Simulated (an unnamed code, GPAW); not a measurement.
**Energy-loss spectra of YF (model structure) at finite momentum**

Aim: the loss function of YF (model structure) against energy and momentum transfer, as electron energy-loss or inelastic X-ray scattering sees it. The structure is a model built here, which may or may not match a known phase. It was built so: All Cl replaced by F and La replaced by Y in the R-3m structure of LaCl. The cell is first relaxed with the unnamed code.

Method: DFT, revPBE, plane-wave PAW (GPAW data sets), scalar-relativistic, RPA, finite momentum transfer, in GPAW 26.7.0.

### 1. Set-up

It takes space group R-3m (No. 166, trigonal). The conventional cell has a = 3.362 Å, b = 3.362 Å, c = 22.613 Å, α = 90.00°, β = 90.00°, γ = 120.00°. Nearest to Y lie 3 F at 2.39 Å. F has 3 Y at 2.39 Å nearest. All Cl replaced by F and La replaced by Y in the R-3m structure of LaCl. Farther neighbours and most contacts between anions are not listed.

### 2. Relaxation

The structure was built or cut out here, so it is relaxed before any spectrum is computed.

This step: DFT, revPBE, plane-wave PAW, default files, scalar-relativistic, relaxation (unnamed code).

input.yaml reads:

```yaml
crystal:
  lattice:
    - [1.68087107, 0.97045136, 7.53754822]
    - [-1.68087107, 0.97045136, 7.53754822]
    - [0.0, -1.94090273, 7.53754822]
  atoms:
    - { symbol: "Y", position: [0.77899, 0.77899, 0.77899] }
    - { symbol: "Y", position: [0.22101, 0.22101, 0.22101] }
    - { symbol: F, position: [0.6157, 0.6157, 0.6157] }
    - { symbol: F, position: [0.3843, 0.3843, 0.3843] }
kpoints:
  mp_grid: { grid: [8, 8, 8] }
scf:
  occupations: { method: fermi_dirac, width: 0.05 }
hamiltonian:
  xc: revpbe
output:
  forces: true
  stress: true
  write_density: true
  write_potential: true
  elf: true
  volumetric_format: npy
relax:
  f_tol: 0.02
  max_steps: 50
  cell: {}
```

The run is started by

```sh
$ dft run input.yaml --threads 1 --pin off --max-ram 4096MiB --backend cpu --events-out ev --progress --plain --runs-dir out
```

Numbers of over 12 decimals in the logs are rounded to 6 here.

Log:

```text
[...]
cell:  # Å, volume = 81.3514 Å³
    - [1.893318, 1.093108, 6.551296]
    - [-1.893318, 1.093108, 6.551296]
    - [0, -2.186215, 6.551296]
  atoms:
    - { symbol: Y, position: [0.760192, 0.760192, 0.760192] }
    - { symbol: Y, position: [0.239808, 0.239808, 0.239808] }
    - { symbol: F, position: [0.628150, 0.628150, 0.628150] }
    - { symbol: F, position: [0.371850, 0.371850, 0.371850] }
[key lines of the parts left out:]
SCF converged after 6 iterations
Free energy (F): -9331.102861 eV
Fermi energy:    9.535229 eV
P = ⅓ Tr σ = 0.0111 GPa (0.111 kbar)
```

Elapsed: 82 s, on 1 thread of Intel Xeon 6975P-C (Granite Rapids), shared host; peak memory 0.47 GiB.

The steps of the relaxation:

| step | energy less that of the first step (eV) | largest force component (eV/Å) | pressure (GPa) | volume (Å³) |
| --- | --- | --- | --- | --- |
| 1 | 0.0000 | 2.7923 | 11.66 | 73.77 |
| 2 | -0.7466 | 0.5211 | 6.21 | 80.23 |
| 3 | -0.8109 | 0.4530 | 5.22 | 82.73 |
| 4 | -0.8907 | 0.1182 | -1.56 | 90.37 |
| 5 | -0.9222 | 0.0750 | -0.06 | 87.35 |
| 6 | -0.9290 | 0.0775 | 0.02 | 86.57 |
| 7 | -0.9540 | 0.0632 | 0.37 | 82.99 |
| 8 | -0.9618 | 0.4393 | 0.14 | 80.48 |
| 9 | -0.9663 | 0.0350 | 2.30 | 77.22 |
| 10 | -0.9825 | 0.1034 | -0.09 | 79.65 |
| 11 | -0.9800 | 0.0603 | -0.57 | 80.26 |
| 12 | -0.9847 | 0.0106 | 0.00 | 79.70 |
| 13 | -0.9842 | 0.0208 | 0.00 | 79.86 |
| 14 | -0.9847 | 0.0003 | 0.00 | 79.73 |
| 15* | -1.0670 | 0.0064 | 1.47 | 79.73 |
| 16 | -1.0766 | 0.0037 | 1.08 | 80.08 |
| 17 | -1.0846 | 0.0072 | 0.38 | 80.85 |
| 18 | -1.0859 | 0.0300 | 0.08 | 81.20 |
| 19 | -1.0860 | 0.0023 | 0.01 | 81.28 |
| 20* | -1.0902 | 0.0015 | 0.06 | 81.28 |
| 21 | -1.0902 | 0.0017 | 0.01 | 81.35 |
| 22* | -1.0903 | 0.0018 | 0.01 | 81.35 |

Relaxation steps marked * repeat the geometry before them on a plane-wave basis chosen anew for their cell, so energy and pressure can jump there. Relaxation steps 9, 11, 13 were tried and not accepted.

Forces are held to the 12 operations that the run works with; a distortion that breaks them can't arise in this run.

| cell as run | before | after | change |
| --- | --- | --- | --- |
| a (Å) | 7.783 | 6.906 | -11.3 % |
| b (Å) | 7.783 | 6.906 | -11.3 % |
| c (Å) | 7.783 | 6.906 | -11.3 % |
| α (°) | 24.94 | 31.82 | +27.6 % |
| β (°) | 24.94 | 31.82 | +27.6 % |
| γ (°) | 24.94 | 31.82 | +27.6 % |
| volume (Å³/atom) | 18.44 | 20.34 | +10.3 % |

The atoms that moved most (Å, as changes of fractional coordinates times the final cell):

| atom | dx | dy | dz | length |
| --- | --- | --- | --- | --- |
| Y1 | 0.000 | 0.000 | -0.369 | 0.369 |
| Y2 | 0.000 | 0.000 | 0.369 | 0.369 |
| F3 | 0.000 | 0.000 | 0.245 | 0.245 |
| F4 | 0.000 | 0.000 | -0.245 | 0.245 |

The relaxed structure:

```
Y F
1.0
     1.89332    1.09311    6.55130
    -1.89332    1.09311    6.55130
     0.00000   -2.18622    6.55130
Y F
2 2
Cartesian
  0.0000 0.0000 14.9407
  0.0000 0.0000 4.7132
  0.0000 0.0000 12.3456
  0.0000 0.0000 7.3083
```

The relaxation ends with a largest force component of 0.0018 eV/Å and a pressure of 0.01 GPa.

### 3. Ground state

The self-consistent density comes first; it also tells whether there is a gap, which decides the occupations and the need for a Drude term.

This step: DFT, revPBE, plane-wave PAW (GPAW data sets), scalar-relativistic, ground state (GPAW 26.7.0).

gs.py reads:

```python
from ase import Atoms
from ase.dft.bandgap import bandgap
from gpaw import GPAW, PW, FermiDirac

atoms = Atoms(['Y', 'Y', 'F', 'F'],
              cell=[[1.89331776, 1.09310752, 6.55129646],
                    [-1.89331776, 1.09310752, 6.55129646],
                    [0.00000000, -2.18621504, 6.55129646]],
              scaled_positions=[[0.76019177, 0.76019177, 0.76019177],
                                [0.23980823, 0.23980823, 0.23980823],
                                [0.62814990, 0.62814990, 0.62814990],
                                [0.37185010, 0.37185010, 0.37185010]],
              pbc=[True, True, True])
atoms.calc = GPAW(mode=PW(400), xc='revPBE', kpts={'size': (7, 7, 7), 'gamma': True},
                  occupations=FermiDirac(0.05), maxiter=150, txt='gs.txt')
print('energy (eV)', atoms.get_potential_energy())
print('Fermi level (eV)', atoms.calc.get_fermi_level())
print('valence electrons', atoms.calc.get_number_of_electrons())
print('gap (eV)', bandgap(atoms.calc, output=None)[0])
print('direct gap (eV)', bandgap(atoms.calc, direct=True, output=None)[0])
atoms.calc.write('gs.gpw')
```

The run is started by

```sh
$ OMP_NUM_THREADS=1 python gs.py
```

Log:

```text
__  _  _
 | _ |_)|_||  |
 |__||  | ||/\| - 26.7.0

Versions:
  Python: 3.12.14
  ASE:    3.29.0
  Numpy:  2.5.5
  Scipy:  1.18.1
  Libxc:  7.0.0

Input parameters:
  mode=PW(ecut=400.0),
  kpts=MonkhorstPack(size=(7, 7, 7), gamma=True),
  maxiter=150,
  occupations=Occupations(name='fermi-dirac', width=0.05, fixmagmom=False),
  xc=XC(name='revPBE')

Diagonalizing LCAO Hamiltonian
Converting LCAO to pw mode

       Y

[...]
| band index |      eig [eV] | occ [0-2] |
|          0 |       -36.648 |     2.000 |
|        ... |               |           |
|         10 |        -1.152 |     2.000 |
|         11 |        -0.871 |     2.000 |
[...]
|         24 |         9.811 |     0.000 |
|         25 |        10.551 |     0.000 |

No gap
No difference between direct/indirect transitions

--- standard output ---
energy (eV) -19.689216
Fermi level (eV) 6.853929
valence electrons 36.0
gap (eV) 0.0
direct gap (eV) 0.0
[key lines of the parts left out:]
Converged in 10 steps
Free energy:     -19.716532
dipole moment: (-0.000000, -0.000000, 0.000009)  # |e|*Ang
```

Read-outs, printed or worked out from the files:

```
energy       : -19.69 eV
Fermi energy : 6.854 eV
electrons    : 36
```

There are states at the Fermi level within the smearing, so the occupations stay smeared.

### 4. Bands for the response

At the fixed density, many empty bands are solved on the mesh of the response, since the spectrum sums over them.

This step: DFT, revPBE, plane-wave PAW (GPAW data sets), scalar-relativistic, bands at fixed density (GPAW 26.7.0).

nscf.py reads:

```python
from ase.dft.bandgap import bandgap
from gpaw import GPAW, FermiDirac

calc = GPAW('gs.gpw').fixed_density(kpts={'size': (10, 10, 10), 'gamma': True}, nbands=48, convergence={'bands': 42},
                                    occupations=FermiDirac(0.05), txt='nscf.txt')
print('gap (eV)', bandgap(calc, output=None)[0])
print('direct gap (eV)', bandgap(calc, direct=True, output=None)[0])
calc.write('full.gpw', mode='all')
```

The run is started by

```sh
$ OMP_NUM_THREADS=1 python nscf.py
```

Log:

```text
Diagonalizing LCAO Hamiltonian
Converting LCAO to pw mode
convergence criteria:
- Maximum integral of absolute [eigenst]ate change: 4e-08 eV^2 / valence electron
maximum number of iterations: 150

SCF iterations
|iter     |      energy | eigst |  dens |
|iter:   1||             | +2.68 |       |
|iter:   2||             | +1.58 |       |
|iter:   3||             | +0.68 |       |
[...]
|iter:  11||             | -6.65 |       |
|iter:  12||             | -7.35 |       |
|iter:  13||             | -7.95c|       |
SCF steps: 13
  __  _  _
 | _ |_)|_||  |
 |__||  | ||/\| - 26.7.0

Versions:
  Python: 3.12.14
  ASE:    3.29.0
  Numpy:  2.5.5
  Scipy:  1.18.1
  Libxc:  7.0.0

Input parameters:
  mode=PW(ecut=400.0),
  convergence={'bands': 42},
  gpts=array([32, 32, 32]),
  kpts=MonkhorstPack(size=(10, 10, 10), gamma=True),
  maxiter=150,
  nbands=48,
  occupations=Occupations(name='fermi-dirac', width=0.05, fixmagmom=False),
  parallel={},
  xc=XC(name='revPBE')

--- standard output ---
gap (eV) 0.0
direct gap (eV) 0.0
```

### 5. Loss at finite momentum

At finite momentum transfer the loss function −Im 1/ε shows plasmons and single-particle transitions.

This step: DFT, revPBE, plane-wave PAW (GPAW data sets), scalar-relativistic, RPA, finite momentum transfer (GPAW 26.7.0).

eels.py reads:

```python
import numpy as np
from gpaw.response.df import DielectricFunction

df = DielectricFunction('full.gpw', frequencies={'type': 'nonlinear', 'domega0': 0.03, 'omega2': 8},
                        ecut=80,
                        eta=0.1,
                        nbands=42,
                        txt='df.txt')
for i, q_c in enumerate([[0.1000000000, 0.1000000000, 0.0000000000], [0.2000000000, 0.2000000000, 0.0000000000], [0.5000000000, 0.5000000000, 0.0000000000]]):
    df.get_eels_spectrum(xc='RPA', q_c=np.array(q_c), filename=f'eels_{i}.csv')
```

The run is started by

```sh
$ OMP_NUM_THREADS=1 python eels.py
```

Log:

```text
Using integrator: PointIntegrator
NonLinearFrequencyDescriptor(from 0.000 to 62.602 eV, 493 points)
Nonperiodic BCs:  [False False False]
Using integrator: PointIntegrator
NonLinearFrequencyDescriptor(from 0.000 to 62.602 eV, 493 points)
Nonperiodic BCs:  [False False False]
Using integrator: PointIntegrator

Calculating chi0 body with:
    Ground state adapter containing:
    Number of spins: 1
    Number of kpoints: 1000
    Number of irreducible kpoints: 282
    Number of completely occupied states: 16
    Number of partially occupied states: 19

    Linear response parametrization:
    q_c: [0.1, 0.1, 0.0]
    Number of frequency points: 493
    Planewave cutoff: 80.0
    Number of bands: 42
    Number of planewaves: 134
    Broadening (eta): 0.1

Integrating chi0 body.

Symmetries of q_c:
    Direct symmetries (Uq -> q): 2
    Indirect symmetries (TUq -> q): 0
In total 2 allowed symmetries.

550 groups of equivalent kpoints. 45.000000% reduction.

Integral kind: spectral function
```

Numbers from this step:

```
centre of weight of the strongest loss peak in the window : 13.08 eV
```

The loss function −Im 1/ε(q,E) has structure finer than the step of the table below, so its rows give means over 1 eV, whole bins alone (the curve runs from 0 to 19.1 eV). Peaks (eV: height): q = 0.20 Å⁻¹ 1.1: 0.407, 13.1: 1.54; q = 0.40 Å⁻¹ 1.2: 0.280, 7.3: 0.428, 13.0: 1.40, 14.0: 1.27; q = 1.01 Å⁻¹ 5.8: 0.386, 14.1: 0.938, 17.9: 0.605.

The momentum lies along (0.00, 0.95, 0.32); shown as far as the bands summed reach, 19 eV; sum at mesh points, not converged in k. The loss function −Im 1/ε(q,E) by energy loss; means over each step:

| energy loss (eV) | q = 0.20 Å⁻¹ | q = 0.40 Å⁻¹ | q = 1.01 Å⁻¹ |
| --- | --- | --- | --- |
| 1 | 0.149 | 0.127 | 0.0547 |
| 2 | 0.113 | 0.114 | 0.0972 |
| 3 | 0.187 | 0.184 | 0.150 |
| 4 | 0.268 | 0.256 | 0.230 |
| 5 | 0.295 | 0.304 | 0.235 |
| 6 | 0.314 | 0.365 | 0.347 |
| 7 | 0.335 | 0.349 | 0.235 |
| 8 | 0.435 | 0.347 | 0.185 |
| 9 | 0.518 | 0.424 | 0.231 |
| 10 | 0.539 | 0.485 | 0.325 |
| 11 | 0.652 | 0.601 | 0.428 |
| 12 | 0.973 | 0.857 | 0.489 |
| 13 | 1.33 | 1.21 | 0.616 |
| 14 | 1.02 | 1.05 | 0.815 |
| 15 | 0.794 | 0.808 | 0.693 |
| 16 | 0.574 | 0.592 | 0.499 |
| 17 | 0.449 | 0.468 | 0.514 |
| 18 | 0.398 | 0.423 | 0.563 |

### 6. Outcome

* centre of weight of the strongest loss peak in the window (loss at finite momentum, q = 0.20 per Å): 13.1 eV

In words: At q = 0.20 Å⁻¹ the loss function has distinct maxima near 10.2 eV, 13.1 eV, 14.0 eV and 14.6 eV. Loss at finite momentum: the centre of weight of the main loss peak, taken over the points above half height, moves from 13.1 eV at q = 0.20 Å⁻¹ to 14.7 eV at 1.01 Å⁻¹. Heights and fine structure depend on the k-mesh and the broadening typed. The window ends at 19 eV, and stronger loss can lie above it. 

[Machine, clock and banner lines and Python warnings are left out of the logs.]

[Logs are printed without paths, hosts, clocks, repeated set-up lines and the standing remarks that a program may print on its own settings, such as how far it seeks lower states.]

[Hosts, paths, dates, database ids (printed as entryN), source tags and the programs' standing remarks are cut or masked in the printed files.]
